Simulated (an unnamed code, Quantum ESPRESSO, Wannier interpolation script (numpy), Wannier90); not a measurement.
# FeNi: intrinsic Hall effects, part 3 of 3

How large a transverse current does the Berry curvature of FeNi drive, and how does it follow the filling?

Quantum ESPRESSO and Wannier90; PBE, plane waves, spinors with spin–orbit coupling; Wannier interpolation.

So far. Step 2 (SCF on spinors): The run ends ferromagnetic, in the typed pattern.

## (9) Sums over the zone

Level of this step: Wannier interpolation of PBE plane-wave DFT on spinors with spin-orbit coupling, PseudoDojo norm-conserving fully relativistic potentials; rigid bands, intrinsic parts; majority spin along the axis (Wannier interpolation script (numpy)).

Now the model is summed over the zone. Several meshes show the convergence; the finer ones use the symmetry of the state to skip equivalent points.

A script takes Wannier90's subspace and gauge as they are, with no iterations of its own, and reads the exact spin matrices. Pairs of states closer than 0.02 eV are damped in the spin and orbital sums (the key broadening serves the optics alone). Meshes are rounded to multiples of the Wannier mesh, and the results are averaged over the point group, which imposes its zeros and equalities. Vectors are given as (σ_yz, σ_zx, σ_xy). The axis is that of the majority spin, which the programs print as a positive magnetization (up less down electrons); the magnetic moment of electrons points against their spin, so papers that count along it give the other sign.

Input file berry.in:

```
seed = w
model = wannier90
reduce_mesh = true
fermi_energy = 18.00524
temperature = 300
threads = 4
electrons = 18
moments = 0.000 0.000 2.785  0.000 0.000 0.711
meshes = 30 30 24  65 65 52  95 95 76
outer_window = 9.05 69.99
frozen_window = 9.05 21.01
broadening = 0.05
plane = -0.5 -0.0 -0.5  1 0 0  0 0 1
plane_points = 61
node_window = 0.2
node_mesh = 14
```

The run is started by

```console
python berry.py berry.in
```

Output:

```text
Wannier interpolation of Berry-phase quantities

 bands 74, functions 36, k-points 100 (5 5 4), neighbours 6
 states in the outer window: 64 to 73; frozen: 20 to 24
 subspace: Omega_I = 18.6380 A^2 [...]; least singular value of the projections 2.64e-01; [...]; share on the trial orbitals 0.9797
 total spread 24.1410 A^2
   n      centre (A)                     spread (A^2)
   1   -0.3545   -0.4506    0.0295     0.7856
   2   -0.4146    0.4470    0.0374     0.8017
   3    0.4009    0.3698   -0.0387     0.7690
   4   -0.1054   -0.1805   -0.5636     0.7864
   5   -0.3894    0.4155    0.1902     0.8418
   6   -0.0519   -0.5535    0.1086     0.7924
[...]
sums are averaged over 16 operations of the point group (8 with time reversal)
 Fermi level of the model for 18 electrons at 300 K: 18.0636 eV (+58 meV from the typed one)
 model ready after 10 s

 anomalous Hall conductivity at the Fermi level (S/cm)
   mesh            T = 0: yz          zx          xy    |  T: yz          zx          xy       seconds   points summed
   30   30   24          0.0         0.0        -0.6  |         0.0         0.0      -118.1      13.6     21600
   65   65   52          0.0         0.0      -161.7  |         0.0         0.0      -147.5      12.7     19600
   95   95   76          0.0         0.0      -175.9  |         0.0         0.0      -170.5      33.9     55000
 mesh 30 30 24: spin Hall z:xy x:yz y:zx     126.8     234.0     197.2; orbital    1254.8    1800.3    1534.2; Nernst   0.000   0.000  -0.650
 mesh 65 65 52: spin Hall z:xy x:yz y:zx     108.7     283.1     177.9; orbital    1240.7    1834.4    1525.4; Nernst   0.000   0.000   0.009
 mesh 95 95 76: spin Hall z:xy x:yz y:zx     109.2     260.7     181.3; orbital    1241.8    1821.7    1525.8; Nernst   0.000   0.000  -0.132
 largest part removed by the averaging on the shifted mesh 30 30 24 (noise of model and mesh): ahc 12, shc 70, ohc 55

 at the Fermi level, T = 300 K: states below 18.000, density of states 1.337 /eV a cell
 anomalous Nernst conductivity yz zx xy (A/(m K)):     0.000     0.000    -0.132
 plasma energies xx yy zz (eV):    6.532    6.532    6.180
 spin moment of the model (muB):    0.000    0.000    3.364
 orbital moment about the atoms (muB):   0.0000   0.0000   0.1083
 spin Hall conductivity ((hbar/e) S/cm); rows current, columns field
   x         0.0        0.0        0.0
             0.0        0.0      260.7
             0.0     -181.3        0.0
   y         0.0        0.0     -260.7
             0.0        0.0        0.0
           181.3        0.0        0.0
   z         0.0      109.2        0.0
          -109.2        0.0        0.0
             0.0        0.0        0.0
 orbital (atom-centred) Hall conductivity ((hbar/e) S/cm); rows current, columns field
   x         0.0        0.0        0.0
             0.0        0.0     1821.7
             0.0    -1525.8        0.0
   y         0.0        0.0    -1821.7
             0.0        0.0        0.0
          1525.8        0.0        0.0
   z         0.0     1241.8        0.0
         -1241.8        0.0        0.0
             0.0        0.0        0.0
[...]
curvature map on 61 x 61 points: largest |Omega| x y z (A^2)        4.3      514.3      239.2

 touching points of neighbouring bands within 0.2 eV: 7 found (5 s; the search isn't exhaustive)
    k (fractional)              lower band  E-EF (eV)  Chern number
  -0.4931  -0.4940   0.2317       15      -0.164 line or unresolved
   0.1371  -0.4339  -0.0012       17      -0.070 line or unresolved
   0.4501  -0.1668   0.0007       17       0.158 line or unresolved
   0.2058   0.2054  -0.1523       18      -0.111 line or unresolved
   0.2311   0.2303   0.1006       18       0.053 line or unresolved
   0.2115  -0.2108  -0.1414       18      -0.069 line or unresolved
   0.1956  -0.1972   0.1716       18      -0.163 line or unresolved

 done after 79 s
```

The job ended after 80 s (4 threads of Intel Xeon 6975P-C (Granite Rapids), shared host; peak memory 0.46 GiB).

Counting electrons on the dense mesh moves the Fermi energy by +58 meV from the typed one; the mesh and smearing of the self-consistent run and the miss of the model all enter. All sums of the script use the moved value.

The model follows the run's bands within 1.5 eV of the Fermi energy to 19 meV r.m.s. and 174 meV at worst, inside the 50 and 400 meV that were set as limits.

On the meshes from coarse to fine the Hall conductivity along the spin axis at 300 K reads -118, -147 and -171 S/cm. The last step changes it by about 14 %, so the sum is not converged.

On the meshes from coarse to fine the spin Hall component z:xy at 300 K reads 127, 109 and 109 (hbar/e) S/cm. The last step changes it by under 1 %.

T = 300 K, mesh [95, 95, 76]. Anomalous Hall conductivity, xy against shift of the Fermi energy, zero at the neutral filling:

shift of the Fermi energy (eV), anomalous Hall conductivity, xy (S/cm) and a bar from the least value:
```
    -1.50        -56 ########################
    -1.40        636 ##############################
    -1.35        627 ##############################
    -1.25         58 #########################
    -1.20       -360 ######################
    -1.10      -2411 #####
    -1.00      -3007 
    -0.95      -2716 ##
    -0.85      -2328 ######
    -0.75       -893 #################
    -0.70       -653 ###################
    -0.60       -771 ##################
    -0.55       -818 ##################
    -0.45       -880 ##################
    -0.35       -574 ####################
    -0.30       -390 ######################
    -0.20       -260 #######################
    -0.10       -204 #######################
    -0.05       -180 #######################
     0.00       -170 #######################
     0.05       -162 #######################
     0.10       -144 ########################
     0.20        -92 ########################
     0.30        -76 ########################
     0.35        -45 ########################
     0.45         75 #########################
     0.55        335 ############################
     0.60        417 ############################
     0.70        446 ############################
     0.75        505 #############################
     0.85        290 ###########################
     0.95          8 #########################
     1.00       -100 ########################
     1.10        241 ###########################
     1.20        500 #############################
     1.25        336 ############################
     1.35       -211 #######################
     1.40       -258 #######################
     1.50         16 #########################
```

T = 300 K, mesh [95, 95, 76]. Table of spin Hall conductivity, z:xy by shift of the Fermi energy, zero at the neutral filling:

```csv
shift of the Fermi energy (eV),"spin Hall conductivity, z:xy ((hbar/e) S/cm)"
-1.50,-374
-1.35,256
-1.20,566
-1.05,1006
-0.95,650
-0.80,632
-0.65,389
-0.50,169
-0.35,140
-0.20,145
-0.05,120
0.00,109
0.05,99.7
0.20,84.3
0.35,78.2
0.50,118
0.65,252
0.80,361
0.95,71.6
1.05,17.5
1.20,258
1.35,-8.4
1.50,26.2
```

Sign(Ω) log10(1 + |Ω|/Å²), Ω along z of the filled states over k along [1.0, 0.0, 0.0] and k along [0.0, 0.0, 1.0].

Ten even steps from '_' (-0.31) to '@' (0.42), each cell a mean:
```
++++==================--============================++++****
--##++++==============----======================++++****%%==
**##**++++++++++++==--------================++++++++++**##**
@@**++++++====++++++==----==============++++++++++++++++**@@
@@**++++============++==--========--==========++++++++++++@@
%%++++++====--------============--======================++%%
##**++====------------====::____::====--================++**
**++======------::----==--::____::--==--================++**
++++======----::::::------::::::----==----================++
++++====------::::::--------::::------==--================++
++++====------::::::------------------==----============++++
++++======------::::------------------==--==============++++
++++======------------------::::----======================++
++++======----------==----::::::----====================++++
**++======----------====--::____::==++==================++**
##**++======--------======::____::======================++##
%%++++++====------====++++==++++==++====================++%%
@@++++++======--====++==============================++++++@@
%%**++++==========++==----========================++++++**%%
****++++==========--------======================++++++**##**
==##++============------========================++++++**%%==
++++==================--============================++++****
```
Columns: k along [1.0, 0.0, 0.0] from -0.5 to 0.5; rows upwards: k along [0.0, 0.0, 1.0] from -0.5 to 0.5.

Touching points found near the Fermi energy:

```csv
k1,k2,k3,lower band of the model,E - EF (eV),Chern number (0: line or unresolved)
-0.4931,-0.494,0.2317,15,-0.164,0
0.1371,-0.4339,-0.0012,17,-0.07,0
0.4501,-0.1668,7.00e-4,17,0.158,0
0.2058,0.2054,-0.1523,18,-0.111,0
0.2311,0.2303,0.1006,18,0.053,0
0.2115,-0.2108,-0.1414,18,-0.069,0
0.1956,-0.1972,0.1716,18,-0.163,0
```

## (10) Spin Hall conductivity by postw90

postw90 gives one component by its own formula, as a check of size and sign.

Input file w.win:

```
(the same file with)
berry = true
berry_task = shc
shc_method = qiao
berry_kmesh = 25 25 20
shc_alpha = 1
shc_beta = 2
shc_gamma = 3
kubo_adpt_smr = false
kubo_smr_fixed_en_width = 0.05
fermi_energy_min = 17.0052
fermi_energy_max = 19.0052
fermi_energy_step = 0.1
```

The run is started by

```console
OMP_NUM_THREADS=1 mpirun -n 4 postw90.x w > shc.out
```

Output:

```text
[excerpt: banners, tables of k-points and intermediate centres left out]
                                    SYSTEM
                                    ------
                              Lattice Vectors (Ang)
                    a_1     2.533000   0.000000   0.000000
                    a_2     0.000000   2.533000   0.000000
                    a_3     0.000000   0.000000   3.582000
                   Unit Cell Volume:      22.98243  (Ang^3)
                        Reciprocal-Space Vectors (Ang^-1)
                    b_1     2.480531   0.000000   0.000000
                    b_2     0.000000   2.480531   0.000000
                    b_3     0.000000   0.000000   1.754100
 *----------------------------------------------------------------------------*
 |   Site       Fractional Coordinate          Cartesian Coordinate (Ang)     |
 +----------------------------------------------------------------------------+
 | fe   1   0.00000   0.00000   0.00000   |    0.00000   0.00000   0.00000    |
 | ni   1   0.50000   0.50000   0.50000   |    1.26650   1.26650   1.79100    |
 *----------------------------------------------------------------------------*
 *-------------------------------- POSTW90 -----------------------------------*
 |  Number of Wannier Functions               :                36             |
 |  Number of electrons per state             :                 1             |
 |  Scissor shift applied to conduction bands :             0.000             |
 |  Number of valence bands                   :       not defined             |
 |  Fermi energy     :      21 steps from   17.005 to   19.005 eV             |
 |  Output verbosity (1=low, 5=high)          :                 1             |
 |  Timing Level (1=low, 5=high)              :                 1             |
[... cut ...]
 +----------------------------------------------------------------------------+
 | Completeness relation is fully satisfied [Eq. (B1), PRB 56, 12847 (1997)]  |
 +----------------------------------------------------------------------------+
 |                  b_k Vectors (Ang^-1) and Weights (Ang^2)                  |
 |                  ----------------------------------------                  |
 |            No.         b_k(x)      b_k(y)      b_k(z)        w_b           |
 |            ---        --------------------------------     --------        |
 +----------------------------------------------------------------------------+
 |                           b_k Directions (Ang^-1)                          |
 |                           -----------------------                          |
 |            No.           x           y           z                         |
 |            ---        --------------------------------                     |
 +----------------------------------------------------------------------------+
 Reading restart information from file w.chk :
 written on   at 19:28:11 ... done
 Reading overlaps from w.mmn in get_AA_R
 Reading spin matrices from w.spn in get_SS_R : Created
 Reading spin matrices from w.spn in get_SHC_R : Created
 Reading overlaps from w.mmn in get_SHC_R
 Properties calculated in module  b e r r y
   * Spin Hall Conductivity
     Qiao's SHC (Phys.Rev.B 98.214402)
     Fermi energy scan
 Calculation started
   k-points       wall      diff
 Interpolation grid: 25 25 20
 Using fixed smearing
       fixed smearing width    0.050 eV
 Output data files related to Spin Hall conductivity:
   * w-shc-fermiscan.dat
 All done: postw90 exiting
```

T = 0 K, mesh [25, 25, 20]. Table of spin Hall conductivity, z:xy by shift of the Fermi energy, zero at the Fermi energy typed for the model:

```csv
shift of the Fermi energy (eV),"spin Hall conductivity, z:xy ((hbar/e) S/cm)"
-1.000,679
-0.900,515
-0.800,662
-0.700,437
-0.600,467
-0.500,128
-0.400,168
-0.300,115
-0.200,96.4
-0.100,134
0.000,69.5
0.100,67
0.200,58.9
0.300,74.1
0.400,63.9
0.500,62.2
0.600,154
0.700,193
0.800,296
0.900,259
1.000,54.3
```

The scan is centred on the Fermi energy typed for the model. At zero temperature and on this coarse mesh it is a rough check: at zero shift it gives 69.5, and the dense sum at 300 K gave 109 for this component, at a Fermi energy moved by +58 meV. The two also damp close pairs of states differently (0.05 and 0.02 eV), which matters where spin–orbit splittings are that small.

## (11) Summary of results

```json
{
 "state": "ferromagnetic",
 "anomalous Hall conductivity at 300 K (yz, zx, xy)": "0, 0, -171 S/cm",
 "anomalous Nernst conductivity at 300 K": "0, 0, -0.13 A/(m K), in doubt",
 "spin Hall conductivity z:xy (spin:current,field) at 300 K": "109 (hbar/e) S/cm",
 "Wannier functions": "36, miss along the path 19 meV r.m.s. near the Fermi energy"
}
```

What this shows: At 300 K the intrinsic Hall conductivity along the spin axis is -171 S/cm (in doubt, see below). The spin Hall conductivity z:xy is 109 (hbar/e) S/cm (in doubt, see below). In doubt: the Hall value (not converged in the mesh), the Nernst value (not converged in the mesh) and the spin Hall value (on the coarsest mesh the averaging over the point group removed a part that isn't small against it). A shift of the Fermi energy by ±0.1 eV moves the largest component between -204 and -144 S/cm. The curvature is concentrated in small spots (up to 239 Å² on the map), which is why the sums need dense meshes. In the results only the spin Hall component with the spin along the moments is given; where spin–orbit splittings are small, it also hangs on the damping of close pairs (0.02 eV here). Only the intrinsic part is computed; wherever there are carriers, scattering adds side-jump and skew parts of either sign. The typed magnetic state was kept; it was not shown to be the lowest, and a real sample may order otherwise.

[Logs and program files are shortened in this print: banners, set-up blocks, solver, clock and traceback lines can be left out without a mark of their own.]

[Logs are printed without paths, hosts, clocks, repeated set-up lines and the standing remarks that a program may print on its own settings, such as how far it seeks lower states.]

[Hosts, paths, dates, database ids (printed as entryN), source tags and the programs' standing remarks are cut or masked in the printed files.]

[Where a cell is said to come from a database of computed structures, the database is the Materials Project.]

[Lattice constants of own cells that a recipe calls measured were typed without a cited source.]

[This study's Quantum ESPRESSO runs used version 7.5.]
